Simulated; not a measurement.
**KSn (I4_1/acd) as a reference phase**

A reference phase for chemical potentials: KSn (I4_1/acd).

Program: an electronic-structure code. Level of theory: plane-wave PAW DFT, PBEsol; relaxation of a reference phase for chemical potentials; PAW set soft_1. Results are calculated unless marked as measured.

### Step 1. Set-up

The structure is tetragonal, space group I4_1/acd (No. 142). The conventional cell has a = 11.446 Å, b = 11.446 Å, c = 18.760 Å, α = 90.00°, β = 90.00°, γ = 90.00°. Nearest to K lie 8 Sn at 3.79 to 3.84 Å and 4 K at 3.90 to 4.06 Å. Nearest to K lie 6 Sn at 3.71 to 3.86 Å and 5 K at 3.90 to 4.06 Å. Nearest to Sn lie 3 Sn at 2.96 to 2.97 Å and 7 K at 3.71 to 3.86 Å. Farther neighbours are not listed.

### Step 2. Reference phase

Cell and atoms are relaxed together, until forces and stress fall under their thresholds.

Input file pbesol/input.yaml:

```yaml
crystal:
  lattice:
    - [-5.7229337, 5.7229337, 9.3800126]
    - [5.7229337, -5.7229337, 9.3800126]
    - [5.7229337, 5.7229337, -9.3800126]
  atoms:
    - { symbol: K, position: [0.26207468, 0.875, 0.88707468] }
    - { symbol: K, position: [0.625, 0.23792532, 0.11292532] }
    - { symbol: K, position: [0.125, 0.51207468, 0.88707468] }
    - { symbol: K, position: [0.98792532, 0.375, 0.11292532] }
    - { symbol: K, position: [0.48792532, 0.375, 0.61292532] }
    - { symbol: K, position: [0.125, 0.01207468, 0.38707468] }
    - { symbol: K, position: [0.625, 0.73792532, 0.61292532] }
    - { symbol: K, position: [0.76207468, 0.875, 0.38707468] }
    - { symbol: K, position: [0.3725675, 0.3725675, 0.245135] }
    - { symbol: K, position: [0.1225675, 0.3774325, 0.5] }
    - { symbol: K, position: [0.8774325, 0.6225675, 0.5] }
    - { symbol: K, position: [0.1274325, 0.1274325, 0.754865] }
    - { symbol: K, position: [0.3774325, 0.8774325, 0.254865] }
    - { symbol: K, position: [0.6274325, 0.8725675, 1.0] }
    - { symbol: K, position: [0.8725675, 0.6274325, 1.0] }
    - { symbol: K, position: [0.6225675, 0.1225675, 0.745135] }
    - { symbol: Sn, position: [0.50879167, 0.55665654, 0.17703901] }
    - { symbol: Sn, position: [0.30665654, 0.62961753, 0.54786487] }
    - { symbol: Sn, position: [0.08175266, 0.75879167, 0.45213513] }
    - { symbol: Sn, position: [0.74120833, 0.41824734, 0.54786487] }
    - { symbol: Sn, position: [0.87038247, 0.19334346, 0.45213513] }
    - { symbol: Sn, position: [0.16824734, 0.12038247, 0.17703901] }
    - { symbol: Sn, position: [0.94334346, 0.99120833, 0.82296099] }
    - { symbol: Sn, position: [0.37961753, 0.33175266, 0.82296099] }
    - { symbol: Sn, position: [0.24120833, 0.69334346, 0.32296099] }
    - { symbol: Sn, position: [0.44334346, 0.62038247, 0.95213513] }
    - { symbol: Sn, position: [0.66824734, 0.49120833, 0.04786487] }
    - { symbol: Sn, position: [0.00879167, 0.83175266, 0.95213513] }
    - { symbol: Sn, position: [0.87961753, 0.05665654, 0.04786487] }
    - { symbol: Sn, position: [0.58175266, 0.12961753, 0.32296099] }
    - { symbol: Sn, position: [0.80665654, 0.25879167, 0.67703901] }
    - { symbol: Sn, position: [0.37038247, 0.91824734, 0.67703901] }
basis:
  ecutwfc: 420
  xc_grid: 2
hamiltonian:
  xc: pbesol
  pseudopotentials: { kind: paw, paw: { folder: soft_1 }, xc_functional: pbe }
kpoints:
  mp_grid: { grid: [4, 4, 4] }
scf:
  occupations: { method: fermi_dirac, width: 0.01 }
  max_iter: 150
output:
  forces: true
  stress: true
relax:
  f_tol: 0.01
  max_steps: 60
  cell: {}
checkpoint:
  write: "../pbesol.run"
  compress: false
  write_wavefunctions: false
  write_every: 100000
```

Run with:

```
$ dft run input.yaml --threads 4 --pin off --max-ram 7536MiB --backend cpu --events-out ev --progress --plain --runs-dir out
```

Numbers of over 12 decimals in the logs are rounded to 6 here.

Log:

```text
[... repeated set-up lines and file paths are left out, and long positions are rounded to six places ...]
Engine: dft, aarch64-unknown-linux-gnu
Pseudopotentials: kind: paw
Pseudopotential: K, paw, valence charge 9, recommended cutoff 420 eV (normal), soft_1/K.paw
Pseudopotential: Sn, paw, valence charge 14, recommended cutoff 420 eV (normal), soft_1/Sn.paw
Functional definition: PBEsol
  exchange = pbesol_x
  correlation = pbesol_c
Crystal: 32 atoms, lattice volume = 1228.856 Å³
Basis set: ecut = 420 eV, 23959 PW (Γ), exchange–correlation on 180×180×180 points (8 copies of the dense FFT grid, shifted against one another)
Bands: 221, of which v1, the nominal top of the filled ones, is band 184 counted from 1 (183 counted from 0)
Symmetry: 16 space group operations
Space group: I41/acd (ITA 142), of the structure as read, at distance tolerance 1.1e-4 Å
k-points: 13 of 64
Non-local potential: K, projectors of the file, l = 0: 3, l = 1: 2, l = 2: 2
Non-local potential: Sn, projectors of the file, l = 0: 2, l = 1: 2, l = 2: 2, l = 3: 1
PAW form: soft (Blöchl's): semilocal exchange-correlation on the pseudo side does not see the compensation charge
PAW frozen core: K, regenerated for the run's functional, and the local potential with it (the file was generated under x = pbe(κ = 0.804, μ = 0.219515), c = pbe(β = 0.066725))
PAW frozen core: Sn, regenerated for the run's functional, and the local potential with it (the file was generated under x = pbe(κ = 0.804, μ = 0.219515), c = pbe(β = 0.066725))
PAW one-centre angular grid: K, 110 points (default); XC on 64 Gauss nodes
PAW one-centre angular grid: Sn, 590 points (default); XC on 64 Gauss nodes
Initial density: superposition of atomic densities (chi_scale 0.1, normalization cell, long waves kept (reshape's long-wave potential 0.02 eV rms))
Initial wavefunctions: pseudopotential atomic-orbital guess
Functional: x = pbesol(κ = 0.804, μ = 0.123457), c = pbesol(β = 0.046)
SCF iter   1: F=—  HF=-119473.465631 eV  |F-HF|=—  |Δ(HF+E_count)|=         —  Δρ=3.10e-2  dr2=2.93e1  ethr=3.10e-3  ⟨swp⟩=7.3  Hψ=11528  notcnv=0  defer=196
preconditioner: auto → Resta (q_TF=auto, 2.232 Å⁻¹)  ε∞=2.4  [insulator: Δε(μ)=0.400 eV  Ē_g=16.322 eV  σ=0.010 eV  W_gap=1.00  n_scr=238 (ndim 8)  ℏωp=19.4 eV  f_vac=0.000  D(μ)=0.00/eV (n_scr^D=0)  ε∞_Penn≈2.4]
SCF iter   2: F=—  HF=-119464.027954 eV  |F-HF|=—  |Δ(HF+E_count)|=    9.44e0  Δρ=1.01e-2  dr2=1.79e0  ethr=3.10e-3  ⟨swp⟩=4.2  Hψ=5775  notcnv=0  defer=395
SCF iter   3: F=—  HF=-119463.595535 eV  |F-HF|=—  |Δ(HF+E_count)|=   4.32e-1  Δρ=4.75e-3  dr2=3.64e-1  ethr=4.85e-4  ⟨swp⟩=3.8  Hψ=5365  notcnv=0  defer=395
SCF iter   4: F=—  HF=-119463.579140 eV  |F-HF|=—  |Δ(HF+E_count)|=   1.64e-2  Δρ=8.62e-4  dr2=2.09e-2  ethr=9.89e-5  ⟨swp⟩=3.0  Hψ=3102  notcnv=0  defer=395
SCF iter   5: F=—  HF=-119463.586481 eV  |F-HF|=—  |Δ(HF+E_count)|=   7.34e-3  Δρ=2.47e-4  dr2=1.46e-3  ethr=5.69e-6  ⟨swp⟩=2.2  Hψ=3713  notcnv=0  defer=395
SCF iter   6: F=—  HF=-119463.587227 eV  |F-HF|=—  |Δ(HF+E_count)|=   7.45e-4  Δρ=9.00e-5  dr2=1.29e-4  ethr=3.97e-7  ⟨swp⟩=2.0  Hψ=4738  notcnv=0  defer=395
SCF iter   7: F=—  HF=-119463.587237 eV  |F-HF|=—  |Δ(HF+E_count)|=   1.01e-5  Δρ=2.01e-5  dr2=7.49e-6  ethr=3.49e-8  ⟨swp⟩=2.0  Hψ=4662  notcnv=0  defer=395
SCF iter   8: F=—  HF=-119463.587970 eV  |F-HF|=—  |Δ(HF+E_count)|=   7.33e-4  Δρ=4.51e-6  dr2=3.53e-7  ethr=2.04e-9  ⟨swp⟩=2.0  Hψ=4017  notcnv=0  defer=395
SCF iter   9: F=-119463.587970 eV  HF=-119463.587970 eV  |F-HF|=1.66e-9  |Δ(HF+E_count)|=   1.98e-7  Δρ=1.22e-6  dr2=2.12e-8  ethr=2.72e-11  ⟨swp⟩=5.0  Hψ=8737  notcnv=0
SCF 1 converged in 9 iterations: F = -119463.587970 eV  dr2 = 2.12e-8
  greatest PAW one-centre occupation: 0.991 electrons in one spin orbital (limit 2), on the Sn atom at site 26 (counted from 0), in its partial waves of l = 2
relax step   1: F+E_penalty+E_count = -119463.58796990 eV  Δ(F+E_penalty+E_count) = +0.000e0 eV  max|allowed force component| = 4.766e-2 eV/Å  Δτ_max = 0.0000 Å  P = -0.522 GPa  Ω = 1228.856 Å³  (9 SCF iters, dr2 threshold 1.00e-7 eV, accepted)
[... the SCF cycles and remarks between the steps are left out from here to the last step ...]
relax step   2: F+E_penalty+E_count = -119463.65959739 eV  Δ(F+E_penalty+E_count) = -7.163e-2 eV  max|allowed force component| = 1.014e-2 eV/Å  Δτ_max = 0.0150 Å  P = -0.324 GPa  Ω = 1205.749 Å³  energy of the carried Pulay correction = +5.560e-4 eV  (6 SCF iters, dr2 threshold 7.20e-7 eV, accepted)
relax step   3: F+E_penalty+E_count = -119463.68991741 eV  Δ(F+E_penalty+E_count) = -3.032e-2 eV  max|allowed force component| = 1.832e-2 eV/Å  Δτ_max = 0.0170 Å  P = +0.067 GPa  Ω = 1175.049 Å³  energy of the carried Pulay correction = +1.311e-3 eV  (6 SCF iters, dr2 threshold 2.70e-7 eV, accepted)
relax step   4: F+E_penalty+E_count = -119463.69068580 eV  Δ(F+E_penalty+E_count) = -7.684e-4 eV  max|allowed force component| = 5.474e-3 eV/Å  Δτ_max = 0.0023 Å  P = -0.008 GPa  Ω = 1178.151 Å³  energy of the carried Pulay correction = +1.234e-3 eV  (5 SCF iters, dr2 threshold 2.10e-8 eV, accepted)
Initial wavefunctions: pseudopotential atomic-orbital guess (no wavefunctions were taken with the density)
iter 1 solved again at ethr=2.41e-7 eV; its pass at ethr=3.10e-3 eV (dr2=8.87e-4 eV) is discarded
SCF iter   1: F=—  HF=-119463.688852 eV  |F-HF|=—  |Δ(HF+E_count)|=         —  Δρ=2.12e-5  dr2=1.80e-6  ethr=2.41e-7  ⟨swp⟩=6.9  Hψ=19765  notcnv=0
SCF iter   2: F=—  HF=-119463.689540 eV  |F-HF|=—  |Δ(HF+E_count)|=   6.88e-4  Δρ=9.21e-6  dr2=2.35e-7  ethr=4.90e-10  ⟨swp⟩=2.8  Hψ=5516  notcnv=0
SCF iter   3: F=—  HF=-119463.689540 eV  |F-HF|=—  |Δ(HF+E_count)|=   1.25e-7  Δρ=2.49e-6  dr2=2.06e-8  ethr=6.40e-11  ⟨swp⟩=2.2  Hψ=4974  notcnv=0
SCF iter   4: F=—  HF=-119463.689540 eV  |F-HF|=—  |Δ(HF+E_count)|=   1.13e-8  Δρ=1.97e-7  dr2=6.84e-10  ethr=5.61e-12  ⟨swp⟩=2.0  Hψ=5057  notcnv=0
SCF iter   5: F=-119463.689540 eV  HF=-119463.689540 eV  |F-HF|=8.73e-11  |Δ(HF+E_count)|=  1.16e-10  Δρ=8.23e-8  dr2=1.13e-10  ethr=1.00e-12  ⟨swp⟩=5.0  Hψ=8301  notcnv=0
SCF 5 converged in 5 iterations: F = -119463.689540 eV  dr2 = 1.13e-10
relax step   5: F+E_penalty+E_count = -119463.68954005 eV  Δ(F+E_penalty+E_count) = +1.146e-3 eV  max|allowed force component| = 5.450e-3 eV/Å  Δτ_max = 0.0000 Å  P = -0.008 GPa  Ω = 1178.151 Å³  stress off target by 1.06e-2 GPa  SCF on the basis re-selected at this cell (its energy is not comparable with the rows above)  (5 SCF iters)
basis re-selected at this cell: Δ(F+E_penalty+E_count) = +1.146e-3 eV, ΔP = -0.000 GPa vs the last step (what re-selecting the basis moved, of the pressure what is left beyond the Pulay correction that the steps carried, after the strain that the cell walked [...]
SCF converged after 5 iterations
Free energy (F): -119463.689540 eV
Harris-Foulkes:  -119463.689540 eV  (|F-HF|=8.73e-11)
Internal energy: -119463.689540 eV  (E = F + TS)
E sigma→0 (E₀):  -119463.689540 eV
Fermi energy:    6.010142 eV
--- Per-component energies (eV) ---
  E_band       = -3860.865082
  E_kinetic    = 6758.639958
  E_local      = -33342.833140  (includes V_loc(G=0)·N_el)
  E_nonlocal   = 2569.007375
  E_hartree    = 14857.306988
  E_xc         = -4130.163334
  E_vxc        = -3906.775704  (∫ρ·V_xc dr)
  E_paw        = -80924.788060  (= ΣΔE_a)
  E_vpaw       = -5653.523118  (= ΣTr[D̂ρ^β])
  E_aug_tail   = 0.004640  (compensation charges beyond the density's cutoff)
  E_ewald      = -25257.147565
  E_core_change = 6.283597  (= ΣΔE_core)
  E_smearing   = -0.000000  (= −TS)
  E_closure    = -0.000000  (closes the sum)
  Σ components = -119463.689540   (vs F -119463.689540, Δ=0.00e0)
--- Forces (eV/Å), atoms counted from 1 ---
  atom   1  K      0.00000000    -0.00065075    -0.00000000
  atom   2  K      0.00065075     0.00000000     0.00000000
  atom   3  K     -0.00065075    -0.00000000     0.00000000
  atom   4  K      0.00000000     0.00065075    -0.00000000
  atom   5  K     -0.00000000     0.00065075     0.00000000
  atom   6  K     -0.00065075     0.00000000    -0.00000000
  atom   7  K      0.00065075     0.00000000    -0.00000000
  atom   8  K     -0.00000000    -0.00065075     0.00000000
  atom   9  K     -0.00120192    -0.00120192     0.00000000
  atom  10  K      0.00120192    -0.00120192    -0.00000000
  atom  11  K     -0.00120192     0.00120192     0.00000000
  atom  12  K      0.00120192     0.00120192    -0.00000000
  atom  13  K      0.00120192     0.00120192     0.00000000
  atom  14  K     -0.00120192     0.00120192     0.00000000
  atom  15  K      0.00120192    -0.00120192    -0.00000000
  atom  16  K     -0.00120192    -0.00120192     0.00000000
  atom  17  Sn    -0.00456793    -0.00348616     0.00544960
  atom  18  Sn     0.00348616    -0.00456793     0.00544960
  atom  19  Sn    -0.00348616     0.00456793     0.00544960
  atom  20  Sn    -0.00456793     0.00348616    -0.00544960
  atom  21  Sn     0.00456793    -0.00348616    -0.00544960
  atom  22  Sn    -0.00348616    -0.00456793    -0.00544960
  atom  23  Sn     0.00348616     0.00456793    -0.00544960
  atom  24  Sn     0.00456793     0.00348616     0.00544960
  atom  25  Sn     0.00456793     0.00348616    -0.00544960
  atom  26  Sn    -0.00348616     0.00456793    -0.00544960
  atom  27  Sn     0.00348616    -0.00456793    -0.00544960
  atom  28  Sn     0.00456793    -0.00348616     0.00544960
  atom  29  Sn    -0.00456793     0.00348616     0.00544960
  atom  30  Sn     0.00348616     0.00456793     0.00544960
  atom  31  Sn    -0.00348616    -0.00456793     0.00544960
  atom  32  Sn    -0.00456793    -0.00348616    -0.00544960
  max |Σ_I F_I| component: 6.94e-18 eV/Å
--- Stress (GPa, compression-positive) ---
       -0.010647      -0.000000      -0.000000
       -0.000000      -0.010647       0.000000
       -0.000000      -0.000000      -0.004191
  P = ⅓ Tr σ = -0.0085 GPa (-0.085 kbar)
--- Relaxed structure (4 steps of the walk, 4 accepted, 1 SCFs on fresh bases) ---
  F+E_penalty+E_count = -119463.68954005 eV   max|allowed force component| = 5.450e-3 eV/Å   (the final SCF, on the basis selected at the relaxed cell)
  cell:  # Å, volume = 1178.1507 Å³
    - [-5.639975, 5.639975, 9.259477]
    - [5.639975, -5.639975, 9.259477]
    - [5.639975, 5.639975, -9.259477]
  atoms:
    - { symbol: K, position: [0.260300, 0.875000, 0.885300] }
    - { symbol: K, position: [0.625, 0.239700, 0.114700] }
    - { symbol: K, position: [0.125000, 0.510300, 0.885300] }
    - { symbol: K, position: [0.989700, 0.375000, 0.114700] }
    - { symbol: K, position: [0.489700, 0.375, 0.614700] }
    - { symbol: K, position: [0.125000, 0.010300, 0.385300] }
    - { symbol: K, position: [0.625, 0.739700, 0.614700] }
    - { symbol: K, position: [0.760300, 0.875000, 0.385300] }
    - { symbol: K, position: [0.373016, 0.373016, 0.246031] }
    - { symbol: K, position: [0.123016, 0.376984, 0.500000] }
    - { symbol: K, position: [0.876984, 0.623016, 0.500000] }
    - { symbol: K, position: [0.126984, 0.126984, 0.753969] }
    - { symbol: K, position: [0.376984, 0.876984, 0.253969] }
    - { symbol: K, position: [0.626984, 0.873016, 1.0] }
    - { symbol: K, position: [0.873016, 0.626984, 1.0] }
    - { symbol: K, position: [0.623016, 0.123016, 0.746031] }
    - { symbol: Sn, position: [0.507292, 0.557877, 0.178684] }
    - { symbol: Sn, position: [0.307877, 0.629193, 0.550584] }
    - { symbol: Sn, position: [0.078608, 0.757292, 0.449416] }
    - { symbol: Sn, position: [0.742708, 0.421392, 0.550584] }
    - { symbol: Sn, position: [0.870807, 0.192123, 0.449416] }
    - { symbol: Sn, position: [0.171392, 0.120807, 0.178684] }
    - { symbol: Sn, position: [0.942123, 0.992708, 0.821316] }
    - { symbol: Sn, position: [0.379193, 0.328608, 0.821316] }
    - { symbol: Sn, position: [0.242708, 0.692123, 0.321316] }
    - { symbol: Sn, position: [0.442123, 0.620807, 0.949416] }
    - { symbol: Sn, position: [0.671392, 0.492708, 0.050584] }
    - { symbol: Sn, position: [0.007292, 0.828608, 0.949416] }
    - { symbol: Sn, position: [0.879193, 0.057877, 0.050584] }
    - { symbol: Sn, position: [0.578608, 0.129193, 0.321316] }
    - { symbol: Sn, position: [0.807877, 0.257292, 0.678684] }
    - { symbol: Sn, position: [0.370807, 0.921392, 0.678684] }
```

Wall time 5.1 min (4 threads of Arm Neoverse V2, shared host); peak memory 6.1 GiB; 20 min of CPU time.

Step by step:

```csv
step,energy less that of the first step (eV),largest force component (eV/Å),pressure (GPa),volume (Å³)
1,0.0000,0.0477,-0.52,1228.86
2,-0.0716,0.0101,-0.32,1205.75
3,-0.1019,0.0183,0.07,1175.05
4,-0.1027,0.0055,-0.01,1178.15
5*,-0.1016,0.0054,-0.01,1178.15
```

Relaxation steps marked * repeat the geometry before them on a plane-wave basis chosen anew for their cell, so energy and pressure can jump there.

Forces are held to the 16 operations that the run works with; a distortion that breaks them can't arise in this run.

```csv
"conventional cell, symmetrised",before,after,change
a (Å),11.446,11.280,-1.4 %
b (Å),11.446,11.280,-1.4 %
c (Å),18.760,18.519,-1.3 %
volume (Å³/atom),38.40,36.82,-4.1 %
```

The atoms that moved most (Å, as changes of fractional coordinates times the final cell):

```csv
atom,dx,dy,dz,length
Sn18,0.006,0.025,-0.018,0.031
Sn31,-0.006,0.025,-0.018,0.031
Sn17,0.025,-0.006,-0.018,0.031
Sn26,-0.006,-0.025,0.018,0.031
Sn25,-0.025,0.006,0.018,0.031
Sn22,-0.006,0.025,0.018,0.031
Sn29,0.025,0.006,-0.018,0.031
Sn30,0.006,-0.025,-0.018,0.031
```

The relaxed structure:

```xyz
32
Lattice="-5.6400 5.6400 9.2595 5.6400 -5.6400 9.2595 5.6400 5.6400 -9.2595" Properties=species:S:1:pos:R:3 pbc="T T T"
K     8.4600    1.5262    2.3149
K    -1.5262    2.8200    6.9446
K     7.1662    2.8200   -2.3149
K    -2.8200    4.1138   11.5743
K     2.8200    4.1138    2.3149
K     1.5262    2.8200   -2.3149
K     4.1138    2.8200    6.9446
K     2.8200    1.5262   11.5743
K     1.3876    1.3876    4.6297
K     4.2524    1.3876    0.0000
K     1.3876    4.2524    9.2595
K     4.2524    4.2524   -4.6297
K     4.2524   -1.3876    9.2595
K     7.0276    4.2524    4.6297
K     4.2524    7.0276    4.6297
K     1.3876    7.0276    0.0000
Sn    1.2931    0.7225    8.2084
Sn    4.9175    1.2931    3.5787
Sn    6.3625   -1.2931    3.5787
Sn    1.2931    4.9175    5.6808
Sn   -1.2931    6.3625    5.6808
Sn    0.7225    1.2931    1.0511
Sn    4.9175    4.3469   10.3106
Sn    4.3469    4.9175   -1.0511
Sn    4.3469   -0.7225    5.6808
Sn    6.3625    4.3469    1.0511
Sn   -0.7225    1.2931   10.3106
Sn    9.9869    0.7225   -1.0511
Sn   -4.3469    4.9175    8.2084
Sn   -0.7225    4.3469    3.5787
Sn    0.7225    6.9330    3.5787
Sn    6.9330    0.7225    5.6808
```

This step gave:

```yaml
energy_per_atom_on_the_program_s_zero: -3733.2403 eV
```

The relaxation ends with a largest force component of 0.0054 eV/Å and a pressure of -0.01 GPa.

### Step 3. Summary of results

| Property | Result |
| --- | --- |
| formation energy from K (bcc) and Sn (alpha-Sn (diamond)) | -0.314 eV/atom |
| volume per atom, start and end | 38.40 and 36.82 Å³ |
| cell vectors at the end, lengths | 12.221, 12.221, 12.221 Å |

The cell shrank by 4.1 % in volume. First to last step the energy falls by 0.102 eV, across changes of basis; the largest move, 0.031 Å, is that of Sn18 and 15 other atoms alike. The energy per atom is on the program's own zero and has a meaning only in differences between runs alike.

[Logs are printed without paths, hosts, clocks, repeated set-up lines and the standing remarks that a program may print on its own settings, such as how far it seeks lower states.]

[Elemental Th, Pa, Ac and Ra were run at their measured lattice, without relaxation.]

[Hosts, paths, dates, database ids (printed as entryN), source tags and the programs' standing remarks are cut or masked in the printed files.]
